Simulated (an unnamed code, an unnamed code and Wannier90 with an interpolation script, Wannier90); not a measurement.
## BAs (F-43m): quasiparticle bands by Wannier interpolation

G0W0 gives levels on a mesh alone; what do the bands of BAs (F-43m) look like between the points?

Calculated with the unnamed code; LDA, Wannier functions and G0W0, plane waves, PAW.

**The experiments to reproduce.**

- Gap 4.12 eV: direct gap from square of absorption coefficient, average of two samples; spectroscopic ellipsometry; 300 K; bulk crystal (CVT-grown opaque bulk crystals) (“Optical properties of cubic boron arsenide”, 2019, arxiv:1911.04914).

- Gap 1.82 eV: indirect optical gap from absorption edge; UV-visible absorption; 300 K; bulk crystal (single crystal grown by chemical vapor transport) (“Basic Physical Properties of Cubic Boron Arsenide”, 2019, arxiv:1911.11281).

- Gap 2.02 eV: indirect gap from square root of absorption coefficient, average of three samples; transmission and reflection spectroscopy; 300 K; bulk crystal (CVT-grown platelets about 10 um thick) (“Optical properties of cubic boron arsenide”, 2019, arxiv:1911.04914).

### Step 1. Starting point

Symmetry: F-43m, No. 216, cubic system. Conventional cell: a = 4.777 Å, b = 4.777 Å, c = 4.777 Å, α = 90.00°, β = 90.00°, γ = 90.00°. Nearest to B lie 4 As at 2.07 Å. Nearest to As lie 4 B at 2.07 Å. Farther neighbours are not listed.

As a file:

```cif
data_structure
_symmetry_space_group_name_H-M 'P 1'
_symmetry_Int_Tables_number 1
_cell_length_a 3.3778
_cell_length_b 3.3778
_cell_length_c 3.3778
_cell_angle_alpha 60.000
_cell_angle_beta 60.000
_cell_angle_gamma 60.000
_cell_volume 27.25
loop_
_atom_site_label
_atom_site_type_symbol
_atom_site_fract_x
_atom_site_fract_y
_atom_site_fract_z
_atom_site_occupancy
B1 B 0.00000 0.00000 0.00000 1
As2 As 0.75000 0.75000 0.75000 1
```

The cell and positions come from the Crystallography Open Database and are kept as given unless a step says otherwise. The default PAW set here is soft_2. Its files were made with PBE.

### Step 2. LDA bands

The cheap functional maps the bands first; the places of the edges decide which points the dearer methods must see.

This step: DFT, LDA, plane waves, PAW.

File input.yaml:

```yaml
crystal:
  lattice:
    - [0.0, 2.3885, 2.3885]
    - [2.3885, 0.0, 2.3885]
    - [2.3885, 2.3885, 0.0]
  atoms:
    - { symbol: B, position: [0.0, 0.0, 0.0] }
    - { symbol: As, position: [0.75, 0.75, 0.75] }
kpoints:
  mp_grid: { grid: [8, 8, 8] }
  band_path:
    path:
      - [[0.0, 0.0, 0.0], [-0.5, -0.5, 0.0], [-0.375, -0.375, 0.25]]
      - [[-0.375, 0.0, 0.375], [0.0, 0.0, 0.0], [0.0, 0.0, 0.5], [-0.5, -0.25, 0.25], [-0.5, -0.5, 0.0]]
    npoints: 10
hamiltonian:
  xc: lda
scf:
  occupations: { method: fermi_dirac, width: 0.02 }
  n_extra_bands: 30
output:
  eigenvalues: true
  fatbands: true
  write_density: true
  write_potential: true
  elf: true
  volumetric_format: npy
```

Launch:

```
> dft run input.yaml --threads 12 --pin off --max-ram 22118MiB --backend cpu --events-out ev --progress --plain --runs-dir out
```

Numbers of over 12 decimals in the logs are rounded to 6 here.

Log:

```text
scf.n_extra_bands = 30 over 9 filled bands (N_el = 18.0): the run solves 39 bands
Engine: dft, aarch64-unknown-linux-gnu
Pseudopotentials: kind: paw
Pseudopotential: B, paw, valence charge 3, recommended cutoff 420 eV (normal), B.paw
Pseudopotential: As, paw, valence charge 15, recommended cutoff 420 eV (normal), As.paw
Functional definition: SPW92
  exchange = slater_x
  correlation = pw_c
Crystal: 2 atoms, lattice volume = 27.252 Å³
Basis set: ecut = 420 eV, 531 PW (Γ)
Bands: 39, of which v1, the nominal top of the filled ones, is band 9 counted from 1 (8 counted from 0)
Symmetry: 24 space group operations
Space group: F-43m (ITA 216), of the structure as read, at distance tolerance 3.0e-5 Å
k-points: 29 of 512 (time reversal used)
Non-local potential: B, projectors of the file, l = 0: 2, l = 1: 2, l = 2: 1
Non-local potential: As, projectors of the file, l = 0: 2, l = 1: 2, l = 2: 3, l = 3: 1
PAW form: soft (Blöchl's): semilocal exchange-correlation on the pseudo side does not see the compensation charge
PAW frozen core: B, regenerated for the run's functional, and the local potential with it (the file was generated under x = pbe(κ = 0.804, μ = 0.219515), c = pbe(β = 0.066725))
PAW frozen core: As, regenerated for the run's functional, and the local potential with it (the file was generated under x = pbe(κ = 0.804, μ = 0.219515), c = pbe(β = 0.066725))
PAW one-centre angular grid: B, 110 points (default); XC on 64 Gauss nodes
PAW one-centre angular grid: As, 590 points (default); XC on 64 Gauss nodes
Initial density: superposition of atomic densities (neutral atoms: chi_scale 0, normalization atom), corrected by the library's trained network
Initial wavefunctions: pseudopotential atomic-orbital guess
Functional: x = slater, c = lda
SCF iter   1: F=—  HF=-4923.521655 eV  |F-HF|=—  |Δ(HF+E_count)|=         —  Δρ=7.17e-3  dr2=1.41e-2  ethr=1.77e-3  ⟨swp⟩=5.3  Hψ=4714  notcnv=0  defer=433
preconditioner: auto → none  [insulator: Δε(μ)=1.139 eV  Ē_g=35.758 eV  σ=0.020 eV  W_gap=1.00  n_scr=8 (ndim 8)  ℏωp=20.1 eV  f_vac=0.001  D(μ)=0.00/eV (n_scr^D=0)  ε∞_Penn≈1.3]
SCF iter   2: F=—  HF=-4923.517697 eV  |F-HF|=—  |Δ(HF+E_count)|=   3.96e-3  Δρ=2.91e-3  dr2=2.21e-3  ethr=7.85e-5  ⟨swp⟩=1.0  Hψ=1363  notcnv=0  defer=646
SCF iter   3: F=—  HF=-4923.516988 eV  |F-HF|=—  |Δ(HF+E_count)|=   7.10e-4  Δρ=2.40e-4  dr2=1.39e-5  ethr=1.23e-5  ⟨swp⟩=2.5  Hψ=673  notcnv=0  defer=680
SCF iter   4: F=—  HF=-4923.516982 eV  |F-HF|=—  |Δ(HF+E_count)|=   5.70e-6  Δρ=7.55e-5  dr2=8.07e-7  ethr=7.75e-8  ⟨swp⟩=2.0  Hψ=679  notcnv=0  defer=680
SCF iter   5: F=—  HF=-4923.516982 eV  |F-HF|=—  |Δ(HF+E_count)|=   3.30e-8  Δρ=1.95e-5  dr2=7.80e-8  ethr=4.49e-9  ⟨swp⟩=2.6  Hψ=652  notcnv=0  defer=680
SCF iter   6: F=-4923.516982 eV  HF=-4923.516982 eV  |F-HF|=4.93e-10  |Δ(HF+E_count)|=   5.54e-8  Δρ=1.15e-6  dr2=3.18e-10  ethr=4.34e-10  ⟨swp⟩=9.2  Hψ=6345  notcnv=0
SCF 1 converged in 6 iterations: F = -4923.516982 eV  dr2 = 3.18e-10
[...]
NSCF: frozen V_eff on 62 k-points
SCF converged after 6 iterations
Free energy (F): -4923.516982 eV
Harris-Foulkes:  -4923.516982 eV  (|F-HF|=4.93e-10)
Internal energy: -4923.516982 eV  (E = F + TS)
E sigma→0 (E₀):  -4923.516982 eV
Fermi energy:    11.406436 eV
--- Per-component energies (eV) ---
  E_band       = -216.227245
  E_kinetic    = 152.620783
  E_local      = -1703.063048  (includes V_loc(G=0)·N_el)
  E_nonlocal   = -651.996722
  E_hartree    = 941.460444
  E_xc         = -111.065621
  E_vxc        = -117.900422  (∫ρ·V_xc dr)
  E_paw        = -1827.818893  (= ΣΔE_a)
  E_vpaw       = 221.191952  (= ΣTr[D̂ρ^β])
  E_aug_tail   = 0.000008  (compensation charges beyond the density's cutoff)
  E_ewald      = -1725.774997
  E_core_change = 2.121064  (= ΣΔE_core)
  E_smearing   = -0.000000  (= −TS)
  E_closure    = 0.000000  (closes the sum)
  Σ components = -4923.516982   (vs F -4923.516982, Δ=0.00e0)
--- Band table (eV; the first three rows and the last of 29) ---
  k-point 0: bands = [... 5 lower, -4.5503, 10.8415, 10.8415, 10.8415, 14.0943, 14.0943, 14.0943, 15.4883, ... 26 higher]
  k-point 1: bands = [... 5 lower, -4.2952, 8.8845, 10.4044, 10.4044, 14.1948, 14.6690, 14.6690, 16.7611, ... 26 higher]
  k-point 2: bands = [... 5 lower, -3.5532, 5.9212, 9.6963, 9.6963, 13.8744, 15.4668, 15.4668, 18.6496, ... 26 higher]
  k-point 28: bands = [... 5 lower, -0.2758, 2.9177, 5.3445, 5.6415, 16.0406, 16.6952, 17.5480, 17.8900, ... 26 higher]
```

Run time: 1.2 s. Hardware: 12 threads of Arm Neoverse V2, shared host; peak memory 0.39 GiB; 8.4 s of CPU time.

This step gave:

* filled bands: 9
* gap: 1.129 eV
* valence top at: Γ
* conduction bottom at: k = (-0.400, -0.400, 0.000)
* least direct gap: 3.253 eV

The gap is indirect, with the least direct gap 2.12 eV higher.

Electrostatic potential energy in the ac plane of a cell with a along [110], b along [-110] and c along [001] of the cube at fractional y = 0.000, with atoms of B and As within 0.2 Å of it. With pseudopotentials it is smooth inside the atoms' cores, unlike the true potential.

Ten even steps from '_' (-42 eV) to '@' (17 eV), each cell a mean:
```
__--##%%@@@@%%##--__..**%%@@@@@@%%**..
++##%%@@@@@@@@%%##++**%%@@@@@@@@@@%%**
%%%%@@@@@@@@@@@@%%%%%%@@@@@@@@@@@@@@%%
@@@@@@@@@@@@@@@@@@@@@@@@@@@@@@@@@@@@@@
@@@@@@@@@@@@@@@@@@@@@@@@@@@@@@@@@@@@@@
@@@@@@@@@@@@@@@@@@@@@@@@@@@@@@@@@@@@@@
@@@@@@%%%%%%%%@@@@@@@@@@%%%%%%%%%%@@@@
@@@@%%********%%@@@@@@%%##******##%%@@
@@%%****%%%%****%%@@@@%%**##@@##**%%@@
@@%%**##@@@@##**%%@@%%##**@@@@@@**##%%
##%%****@@@@****%%######**%%@@%%**####
::++##********##++::--####******####--
__::##%%####%%##::____++%%%%##%%%%++__
```
Columns run along a (6.8 Å; values clipped at the 3rd and 97th percentile), rows up along c (4.8 Å), edges of the conventional cell, whose origin can differ from the input's. Atoms in or near the plane, at fractional coordinates: B at (0.50, 0.00), B at (0.00, 0.00), As at (0.75, 0.25), As at (0.25, 0.25).

ELF in the ac plane of a cell with a along [110], b along [-110] and c along [001] of the cube at fractional y = 0.000, with atoms of B and As within 0.2 Å of it. It is the smooth field of the valence electrons, not physical close to the nuclei.

Ten even steps from '0' (0.02) to '9' (0.86), each cell a mean:
```
1354334531255323552
5542002455553101355
6420000246531000135
3200000023210000012
0000000000000000000
0001221000001222100
0024554200013555310
0146666410035666530
1455335531256434652
4674224764576212675
7996336996898424898
4898668984699767996
0588668840278767871
```
Columns run along a (6.8 Å), rows up along c (4.8 Å), edges of the conventional cell, whose origin can differ from the input's. Atoms in or near the plane, at fractional coordinates: B at (0.50, 0.00), B at (0.00, 0.00), As at (0.75, 0.25), As at (0.25, 0.25).

### Step 3. Overlaps and projections on 16×16×16

This step: overlaps and projections of LDA states for Wannier90, plane waves, PAW.

input.yaml, the sections that differ from step 2:

```yaml
kpoints:
  mp_grid: { grid: [8, 8, 8] }
scf:
  occupations: { method: fixed }
  n_extra_bands: 30
output:
  wannier:
    kmesh: [16, 16, 16]
    projections:
      - { species: As, l: p, shell: 4 }
      - { species: B, l: s, shell: 2 }
      - { species: B, l: p, shell: 2 }
    minimise: false
    seedname: w
    disentanglement: { window: [1.95, 23.09], frozen_window: [1.95, 14.97] }
# crystal, hamiltonian: as in step 2
```

Log:

```text
[...]
Crystal: 2 atoms, lattice volume = 27.252 Å³
Basis set: ecut = 420 eV, 531 PW (Γ)
Bands: 39, of which v1, the nominal top of the filled ones, is band 9 counted from 1 (8 counted from 0)
Symmetry: 24 space group operations
[...]
k-points: 29 of 512 (time reversal used)
[...]
--- Band table (eV; the first three rows and the last of 29) ---
  k-point 0: bands = [... 5 lower, -4.5503, 10.8415, 10.8415, 10.8415, 14.0943, 14.0943, 14.0943, 15.4883, ... 26 higher]
  k-point 1: bands = [... 5 lower, -4.2952, 8.8845, 10.4044, 10.4044, 14.1948, 14.6690, 14.6690, 16.7611, ... 26 higher]
  k-point 2: bands = [... 5 lower, -3.5532, 5.9213, 9.6964, 9.6964, 13.8744, 15.4668, 15.4668, 18.6497, ... 26 higher]
  k-point 28: bands = [... 5 lower, -0.2758, 2.9178, 5.3445, 5.6415, 16.0407, 16.6952, 17.5480, 17.8900, ... 26 higher]
[key lines of the parts left out:]
SCF converged after 6 iterations
Free energy (F): -4923.516982 eV
Fermi energy:    10.841511 eV
```

It took 7.4 s on 12 threads; peak memory 2.1 GiB; 32 s of CPU time.

(Part 1 of 3 ends here.)

[Paths, hosts, dates, memory and timing lines, banners, echoed tables and standing remarks are left out of the program output.]

[Logs are printed without paths, hosts, clocks, repeated set-up lines and the standing remarks that a program may print on its own settings, such as how far it seeks lower states.]

[Runs of the session that timed out or met a known fault of the program may be left out.]

[Hosts, paths, dates, database ids (printed as entryN), source tags and the programs' standing remarks are cut or masked in the printed files.]
